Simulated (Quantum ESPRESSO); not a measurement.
# MnSb: spin-resolved density of states

Where do the states of the two spins of MnSb lie?

Main program and level: Quantum ESPRESSO 7.5; PBEsol; plane waves with GBRV 1.5 PBEsol potentials, no spin-orbit coupling.

The database entry behind the starting cell differs from later determinations by our own check (a about 0.5 % long), so it need not match the best structure at ambient conditions.

## Step 1: The structure

It takes space group P6_3/mmc (No. 194, hexagonal). The conventional cell has a = 4.150 Å, b = 4.150 Å, c = 5.780 Å, α = 90.00°, β = 90.00°, γ = 120.00°. Nearest to Mn lie 6 Sb at 2.80 Å and 2 Mn at 2.89 Å. Nearest to Sb lie 6 Mn at 2.80 Å. Farther neighbours are not listed.

The cell comes from the Crystallography Open Database.

## Step 2: The magnetic state

This state came out lowest in a comparison of starts that is told elsewhere.

File pw.in:

```
&CONTROL
  calculation = 'scf'
  prefix = 'pwscf'
  outdir = './tmp'
  pseudo_dir = './pseudo'
  disk_io = 'low'
/
&SYSTEM
  ibrav = 0
  celldm(1) = 8
  nat = 4
  ntyp = 2
  ecutwfc = 40
  ecutrho = 280
  nbnd = 47
  occupations = 'smearing'
  smearing = 'fd'
  degauss = 0.00734986
  nspin = 2
  starting_magnetization(1) = 0.2333
  starting_magnetization(2) = 0
/
&ELECTRONS
  conv_thr = 8d-09
  electron_maxstep = 150
  mixing_beta = 0.3
/
ATOMIC_SPECIES
Mn     54.9380 mn_pbesol_v1.5.uspp.F.UPF
Sb    121.7600 sb_pbesol_v1.4.uspp.F.UPF
CELL_PARAMETERS alat
   0.9802954271496    0.0000000000000    0.0000000000000
  -0.4901477135748    0.8489607431240    0.0000000000000
   0.0000000000000    0.0000000000000    1.3653271250421
ATOMIC_POSITIONS crystal
Mn      0.0000000000    0.0000000000    0.0000000000
Mn      0.0000000000    0.0000000000    0.5000000000
Sb      0.3333333333    0.6666666667    0.2500000000
Sb      0.6666666667    0.3333333333    0.7500000000
K_POINTS automatic
8 8 8 0 0 0
```

On the command line:

```console
$ OMP_NUM_THREADS=1 mpirun -n 4 pw.x -nk 4 -in pw.in > pw.out
```

Log:

```text
Program PWSCF v.7.5 starts

     Message from routine setup:
     using ibrav=0 with symmetry is DISCOURAGED, use correct ibrav instead

     K-points division:     npool     =       4
     Subspace diagonalization in iterative solution of the eigenvalue problem:

     bravais-lattice index     =            0
     lattice parameter (alat)  =       8.0000  a.u.
     unit-cell volume          =     581.7699 (a.u.)^3
     number of atoms/cell      =            4
     number of atomic types    =            2
     number of electrons       =        60.00
     number of Kohn-Sham states=           47
     kinetic-energy cutoff     =      40.0000  Ry
     charge density cutoff     =     280.0000  Ry
     scf convergence threshold =      8.0E-09
     mixing beta               =       0.3000
     number of iterations used =            8  plain     mixing
     Exchange-correlation= SLA  PW   PSX  PSC
                           (   1   4  10   8   0   0   0)

     celldm(1)=   8.000000  celldm(2)=   0.000000  celldm(3)=   0.000000
     celldm(4)=   0.000000  celldm(5)=   0.000000  celldm(6)=   0.000000

     crystal axes: (cart. coord. in units of alat)
               a(1) = (   0.980295   0.000000   0.000000 )
               a(2) = (  -0.490148   0.848961   0.000000 )
               a(3) = (   0.000000   0.000000   1.365327 )

     reciprocal axes: (cart. coord. in units 2 pi/alat)
               b(1) = (  1.020101  0.588955 -0.000000 )
               b(2) = (  0.000000  1.177911  0.000000 )
               b(3) = (  0.000000 -0.000000  0.732425 )

     PseudoPot. # 1 for Mn read from file:
     mn_pbesol_v1.5.uspp.F.UPF
     Pseudo is Ultrasoft + core correction, Zval = 15.0

     PseudoPot. # 2 for Sb read from file:
     sb_pbesol_v1.4.uspp.F.UPF
     Pseudo is Ultrasoft + core correction, Zval = 15.0

     atomic species   valence    mass     pseudopotential
     Mn               15.00    54.93800     Mn( 1.00)
     Sb               15.00   121.76000     Sb( 1.00)

     Starting magnetic structure
     atomic species   magnetization
     Mn              0.233
     Sb              0.000

     24 Sym. Ops., with inversion, found (12 have fractional translation)

   Cartesian axes

     site n.     atom                  positions (alat units)
         1        Mn     tau(   1) = (   0.0000000   0.0000000   0.0000000  )
         2        Mn     tau(   2) = (   0.0000000   0.0000000   0.6826636  )
         3        Sb     tau(   3) = (  -0.0000000   0.5659738   0.3413318  )
         4        Sb     tau(   4) = (   0.4901477   0.2829869   1.0239953  )

     number of k points=    50  Fermi-Dirac smearing, width (Ry)=  0.0073
                       cart. coord. in units 2pi/alat
        k(    1) = (   0.0000000   0.0000000   0.0000000), wk =   0.0019531
        k(    2) = (   0.0000000   0.0000000   0.0915532), wk =   0.0039062
        k(    3) = (   0.0000000   0.0000000   0.1831063), wk =   0.0039062
        k(    4) = (   0.0000000   0.0000000   0.2746595), wk =   0.0039062
        k(    5) = (   0.0000000   0.0000000  -0.3662126), wk =   0.0019531
        [... 45 further k-points ...]

     Dense  grid:    46007 G-vectors     FFT dimensions: (  45,  45,  60)

     Smooth grid:    19843 G-vectors     FFT dimensions: (  32,  32,  48)

     Check: negative core charge=   -0.000030
     Generating pointlists ...
     new r_m :   0.2726 (alat units)  2.1811 (a.u.) for type    1
     new r_m :   0.2726 (alat units)  2.1811 (a.u.) for type    2

     Initial potential from superposition of free atoms

     starting charge      56.9998, renormalised to      60.0000
     Starting wfcs are   44 randomized atomic wfcs +    3 random wfcs

     Self-consistent Calculation

     iteration #  1     ecut=    40.00 Ry     beta= 0.30
     Davidson diagonalization with overlap
     ethr =  1.00E-02,  avg # of iterations =  5.8

     total energy              =    -788.09267660 Ry
     estimated scf accuracy    <      11.98770673 Ry

     total magnetization       =     4.08 Bohr mag/cell
     absolute magnetization    =     4.33 Bohr mag/cell

     iteration #  2     ecut=    40.00 Ry     beta= 0.30
     Davidson diagonalization with overlap
     ethr =  1.00E-02,  avg # of iterations =  3.0

     total energy              =    -788.98241277 Ry
     estimated scf accuracy    <      18.68447355 Ry

     total magnetization       =     1.51 Bohr mag/cell
     absolute magnetization    =     2.02 Bohr mag/cell

     [... further iterations left out ...]

     iteration # 13     ecut=    40.00 Ry     beta= 0.30
     Davidson diagonalization with overlap
     ethr =  4.27E-11,  avg # of iterations =  2.7

     negative rho (up, down):  0.000E+00 1.294E-05

     total energy              =    -791.34126367 Ry
     estimated scf accuracy    <       0.00000001 Ry

     total magnetization       =     6.73 Bohr mag/cell
     absolute magnetization    =     7.59 Bohr mag/cell

     iteration # 14     ecut=    40.00 Ry     beta= 0.30
     Davidson diagonalization with overlap
     ethr =  1.76E-11,  avg # of iterations =  2.1

     negative rho (up, down):  0.000E+00 1.273E-05

     Magnetic moment per site  (integrated on atomic sphere of radius R)
     atom   1 (R=0.273)  charge= 13.7145  magn=  3.4426
     atom   2 (R=0.273)  charge= 13.7145  magn=  3.4426
     atom   3 (R=0.273)  charge= 12.4820  magn= -0.1240
     atom   4 (R=0.273)  charge= 12.4820  magn= -0.1240

     End of self-consistent calculation

     Number of k-points >= 100: set verbosity='high' to print the bands.

     the Fermi energy is    11.9769 ev

!    total energy              =    -791.34126371 Ry
     estimated scf accuracy    <          2.0E-09 Ry
     smearing contrib. (-TS)   =      -0.00557756 Ry
     internal energy E=F+TS    =    -791.33568615 Ry

     The total energy is F=E-TS. E is the sum of the following terms:
     one-electron contribution =    -399.03389627 Ry
     hartree contribution      =     228.48029604 Ry
     xc contribution           =    -139.94111447 Ry
     ewald contribution        =    -480.84097145 Ry

     total magnetization       =     6.73 Bohr mag/cell
     absolute magnetization    =     7.59 Bohr mag/cell

     convergence has been achieved in  14 iterations

=------------------------------------------------------------------------------=
   JOB DONE.
=------------------------------------------------------------------------------=
```

Run time: 52 s. Hardware: 4 MPI ranks of Arm Neoverse V2, shared host; peak memory 0.64 GiB.

Spin moment in the atom's sphere by atom:

```tsv
atom	spin moment in the atom's sphere (μB)
Mn1	3.44
Mn2	3.44
Sb3	-0.12
Sb4	-0.12
```

Read from the output:

- smearing term TS: 0.07589 eV
- magnetization: 6.735 μB
- absolute magnetization: 7.589 μB
- final state: ferromagnetic

## Step 3: Projected density of states

File projwfc.in:

```
&PROJWFC
  prefix = 'pwscf'
  outdir = './tmp'
  filpdos = 'pdos'
  ngauss = 0
  degauss = 0.01
  DeltaE = 0.05
  Emin = 2.98
  Emax = 16.98
/
```

On the command line:

```console
$ OMP_NUM_THREADS=1 mpirun -n 4 projwfc.x -nk 4 -in projwfc.in > projwfc.out
```

Log:

```text
[banner, memory and clock lines left out]
Program PROJWFC v.7.5 starts

     [... lines left out ...]
     IMPORTANT: XC functional enforced from input :
     Exchange-correlation= PBESOL
                           (   1   4  10   8   0   0   0)
     Any further DFT definition will be discarded
     Please, verify this is what you really want

     G-vector sticks info

     Check: negative core charge=   -0.000030

     negative rho (up, down):  0.000E+00 1.273E-05

     Gaussian broadening (read from input): ngauss,degauss=   0    0.010000

     Calling projwave ....

  Problem Sizes
  natomwfc =           44
  nbnd     =           47
  nkstot   =          100
  npwx     =         2508
  nkb      =           72

     Atomic states used for projection
     (read from pseudopotential files):

     state #   1: atom   1 (Mn ), wfc  1 (l=0 m= 1)
     state #   2: atom   1 (Mn ), wfc  2 (l=1 m= 1)
     state #   3: atom   1 (Mn ), wfc  2 (l=1 m= 2)
     state #   4: atom   1 (Mn ), wfc  2 (l=1 m= 3)
     state #   5: atom   1 (Mn ), wfc  3 (l=0 m= 1)
     state #   6: atom   1 (Mn ), wfc  4 (l=2 m= 1)
     state #   7: atom   1 (Mn ), wfc  4 (l=2 m= 2)
     state #   8: atom   1 (Mn ), wfc  4 (l=2 m= 3)
     state #   9: atom   1 (Mn ), wfc  4 (l=2 m= 4)
     state #  10: atom   1 (Mn ), wfc  4 (l=2 m= 5)
     state #  11: atom   1 (Mn ), wfc  5 (l=1 m= 1)
     state #  12: atom   1 (Mn ), wfc  5 (l=1 m= 2)
     state #  13: atom   1 (Mn ), wfc  5 (l=1 m= 3)
     state #  14: atom   2 (Mn ), wfc  1 (l=0 m= 1)
     state #  15: atom   2 (Mn ), wfc  2 (l=1 m= 1)
     state #  16: atom   2 (Mn ), wfc  2 (l=1 m= 2)
     state #  17: atom   2 (Mn ), wfc  2 (l=1 m= 3)
     state #  18: atom   2 (Mn ), wfc  3 (l=0 m= 1)
     state #  19: atom   2 (Mn ), wfc  4 (l=2 m= 1)
     state #  20: atom   2 (Mn ), wfc  4 (l=2 m= 2)
     state #  21: atom   2 (Mn ), wfc  4 (l=2 m= 3)
     state #  22: atom   2 (Mn ), wfc  4 (l=2 m= 4)
     state #  23: atom   2 (Mn ), wfc  4 (l=2 m= 5)
     state #  24: atom   2 (Mn ), wfc  5 (l=1 m= 1)
     state #  25: atom   2 (Mn ), wfc  5 (l=1 m= 2)
     state #  26: atom   2 (Mn ), wfc  5 (l=1 m= 3)
     state #  27: atom   3 (Sb ), wfc  1 (l=2 m= 1)
     state #  28: atom   3 (Sb ), wfc  1 (l=2 m= 2)
     state #  29: atom   3 (Sb ), wfc  1 (l=2 m= 3)
     state #  30: atom   3 (Sb ), wfc  1 (l=2 m= 4)
     state #  31: atom   3 (Sb ), wfc  1 (l=2 m= 5)
     state #  32: atom   3 (Sb ), wfc  2 (l=0 m= 1)
     state #  33: atom   3 (Sb ), wfc  3 (l=1 m= 1)
     state #  34: atom   3 (Sb ), wfc  3 (l=1 m= 2)
     state #  35: atom   3 (Sb ), wfc  3 (l=1 m= 3)
     state #  36: atom   4 (Sb ), wfc  1 (l=2 m= 1)
     state #  37: atom   4 (Sb ), wfc  1 (l=2 m= 2)
     state #  38: atom   4 (Sb ), wfc  1 (l=2 m= 3)
     state #  39: atom   4 (Sb ), wfc  1 (l=2 m= 4)
     state #  40: atom   4 (Sb ), wfc  1 (l=2 m= 5)
     state #  41: atom   4 (Sb ), wfc  2 (l=0 m= 1)
     state #  42: atom   4 (Sb ), wfc  3 (l=1 m= 1)
     state #  43: atom   4 (Sb ), wfc  3 (l=1 m= 2)
     state #  44: atom   4 (Sb ), wfc  3 (l=1 m= 3)

 [... projections of the bands left out ...]

Lowdin Charges:

     Atom #   1: total charge =  15.7710, s =  2.5757, p =  7.5223, d =  5.6731,
                 spin up      =   9.7280, s =  1.3194,
                 spin up      =   9.7280, p =  3.7867, pz=  1.2569, px=  1.2649, py=  1.2649,
                 spin up      =   9.7280, d =  4.6219, dz2=  0.9366, dxz=  0.9081, dyz=  0.9081, dx2-y2=  0.9345, dxy=  0.9345,
                 spin down    =   6.0431, s =  1.2563,
                 spin down    =   6.0431, p =  3.7356, pz=  1.2622, px=  1.2367, py=  1.2367,
                 spin down    =   6.0431, d =  1.0513, dz2=  0.2920, dxz=  0.2098, dyz=  0.2098, dx2-y2=  0.1699, dxy=  0.1699,
                 polarization =   3.6849, s =  0.0632, p =  0.0511, d =  3.5706,
     Atom #   2: total charge =  15.7710, s =  2.5757, p =  7.5223, d =  5.6731,
                 spin up      =   9.7280, s =  1.3194,
                 spin up      =   9.7280, p =  3.7867, pz=  1.2569, px=  1.2649, py=  1.2649,
                 spin up      =   9.7280, d =  4.6219, dz2=  0.9366, dxz=  0.9081, dyz=  0.9081, dx2-y2=  0.9345, dxy=  0.9345,
                 spin down    =   6.0431, s =  1.2563,
                 spin down    =   6.0431, p =  3.7356, pz=  1.2622, px=  1.2367, py=  1.2367,
                 spin down    =   6.0431, d =  1.0513, dz2=  0.2920, dxz=  0.2098, dyz=  0.2098, dx2-y2=  0.1699, dxy=  0.1699,
                 polarization =   3.6849, s =  0.0632, p =  0.0511, d =  3.5706,
     Atom #   3: total charge =  14.1564, s =  1.3163, p =  2.8487, d =  9.9915,
                 spin up      =   6.9253, s =  0.6635,
                 spin up      =   6.9253, p =  1.2656, pz=  0.4225, px=  0.4216, py=  0.4216,
                 spin up      =   6.9253, d =  4.9962, dz2=  0.9997, dxz=  0.9989, dyz=  0.9989, dx2-y2=  0.9993, dxy=  0.9993,
                 spin down    =   7.2311, s =  0.6528,
                 spin down    =   7.2311, p =  1.5831, pz=  0.5359, px=  0.5236, py=  0.5236,
                 spin down    =   7.2311, d =  4.9953, dz2=  0.9997, dxz=  0.9986, dyz=  0.9986, dx2-y2=  0.9992, dxy=  0.9992,
                 polarization =  -0.3058, s =  0.0107, p = -0.3174, d =  0.0010,
     Atom #   4: total charge =  14.1564, s =  1.3163, p =  2.8487, d =  9.9915,
                 spin up      =   6.9253, s =  0.6635,
                 spin up      =   6.9253, p =  1.2656, pz=  0.4225, px=  0.4216, py=  0.4216,
                 spin up      =   6.9253, d =  4.9962, dz2=  0.9997, dxz=  0.9989, dyz=  0.9989, dx2-y2=  0.9993, dxy=  0.9993,
                 spin down    =   7.2311, s =  0.6528,
                 spin down    =   7.2311, p =  1.5831, pz=  0.5359, px=  0.5236, py=  0.5236,
                 spin down    =   7.2311, d =  4.9953, dz2=  0.9997, dxz=  0.9986, dyz=  0.9986, dx2-y2=  0.9992, dxy=  0.9992,
                 polarization =  -0.3058, s =  0.0107, p = -0.3174, d =  0.0010,
     Spilling Parameter:   0.0024
```

Wall time 2.1 s (4 MPI ranks); peak memory 0.36 GiB; 8.5 s of CPU time.

The density of states has structure finer than the step of the table below, so its rows give means over 0.5 eV, whole bins alone (the curve runs from -9.00 to 5.05 eV). Peaks (eV: height): up -3.05: 5.33, -2.45: 6.84, 4.15: 1.38; down -1.30: 2.78, 0.75: 6.04, 1.45: 4.19, 4.95: 1.87; Mn1 d up -2.45: 3.22; Mn1 d down -1.30: 0.65, 0.75: 2.73, 1.45: 1.9; Sb3 p up -3.65: 0.457, -3.05: 0.443, 1.95: 0.374, 2.50: 0.413.

Gaussian broadening of 0.136 eV on the SCF mesh. Table of density of states by energy, zero at the Fermi level; means over each step; values in states/eV/cell:

```tsv
energy (eV)	up	down	Mn1 d up	Mn1 d down	Sb3 p up	Sb3 p down
-8.5	0.188	0.145	0.00655	0.00323	6.6e-4	3.9e-4
-8.0	7.5e-6	0	0	0	0	0
-7.5	0	0	0	0	0	0
-7.0	0	0	0	0	0	0
-6.5	0	0	0	0	0	0
-6.0	0.0109	0	6.8e-4	0	0.00256	0
-5.5	0.687	0.0416	0.0468	9.8e-4	0.160	0.0114
-5.0	1.20	0.830	0.110	0.0230	0.282	0.228
-4.5	1.26	1.11	0.190	0.0384	0.266	0.316
-4.0	1.45	0.926	0.371	0.0459	0.235	0.261
-3.5	3.11	0.835	1.01	0.0535	0.378	0.230
-3.0	4.72	1.07	1.76	0.0708	0.383	0.295
-2.5	5.62	1.74	2.54	0.200	0.130	0.473
-2.0	3.86	2.13	1.75	0.317	0.0814	0.561
-1.5	1.65	2.05	0.577	0.422	0.124	0.466
-1.0	1.40	1.13	0.411	0.315	0.156	0.189
-0.5	1.21	0.814	0.293	0.313	0.170	0.0586
0.0	1.10	1.18	0.190	0.504	0.212	0.0368
0.5	0.968	3.65	0.137	1.65	0.209	0.0301
1.0	0.946	4.45	0.112	1.97	0.231	0.0605
1.5	0.972	3.44	0.0990	1.51	0.257	0.0883
2.0	0.941	2.17	0.0834	0.781	0.288	0.140
2.5	0.826	1.69	0.0648	0.501	0.281	0.184
3.0	0.359	1.49	0.0174	0.372	0.0648	0.228
3.5	0.425	0.983	0.00921	0.208	0.0329	0.205
4.0	1.14	0.538	0.0220	0.0858	0.130	0.0850
4.5	1.12	0.665	0.0163	0.0418	0.125	0.0454
```

## Step 4: Outcome

```json
{"state": "ferromagnetic", "largest moment in a sphere": "3.44 μB"}
```

**Reading.** Distinct peaks of the density of states (up) stand at -3.05, -2.45 and 4.15 eV; the one at -2.45 eV is strongest. These are Kohn–Sham states without spin–orbit coupling, on the mesh of the self-consistent run. Energies are free energies at an electronic temperature of 1160 K, which lowers moments and differences where the moments are itinerant.

[Logs and program files are shortened in this print: banners, set-up blocks, solver, clock and traceback lines can be left out without a mark of their own.]

[Logs are printed without paths, hosts, clocks, repeated set-up lines and the standing remarks that a program may print on its own settings, such as how far it seeks lower states.]

[Hosts, paths, dates, database ids (printed as entryN), source tags and the programs' standing remarks are cut or masked in the printed files.]

[Where a cell is said to come from a database of computed structures, the database is the Materials Project.]
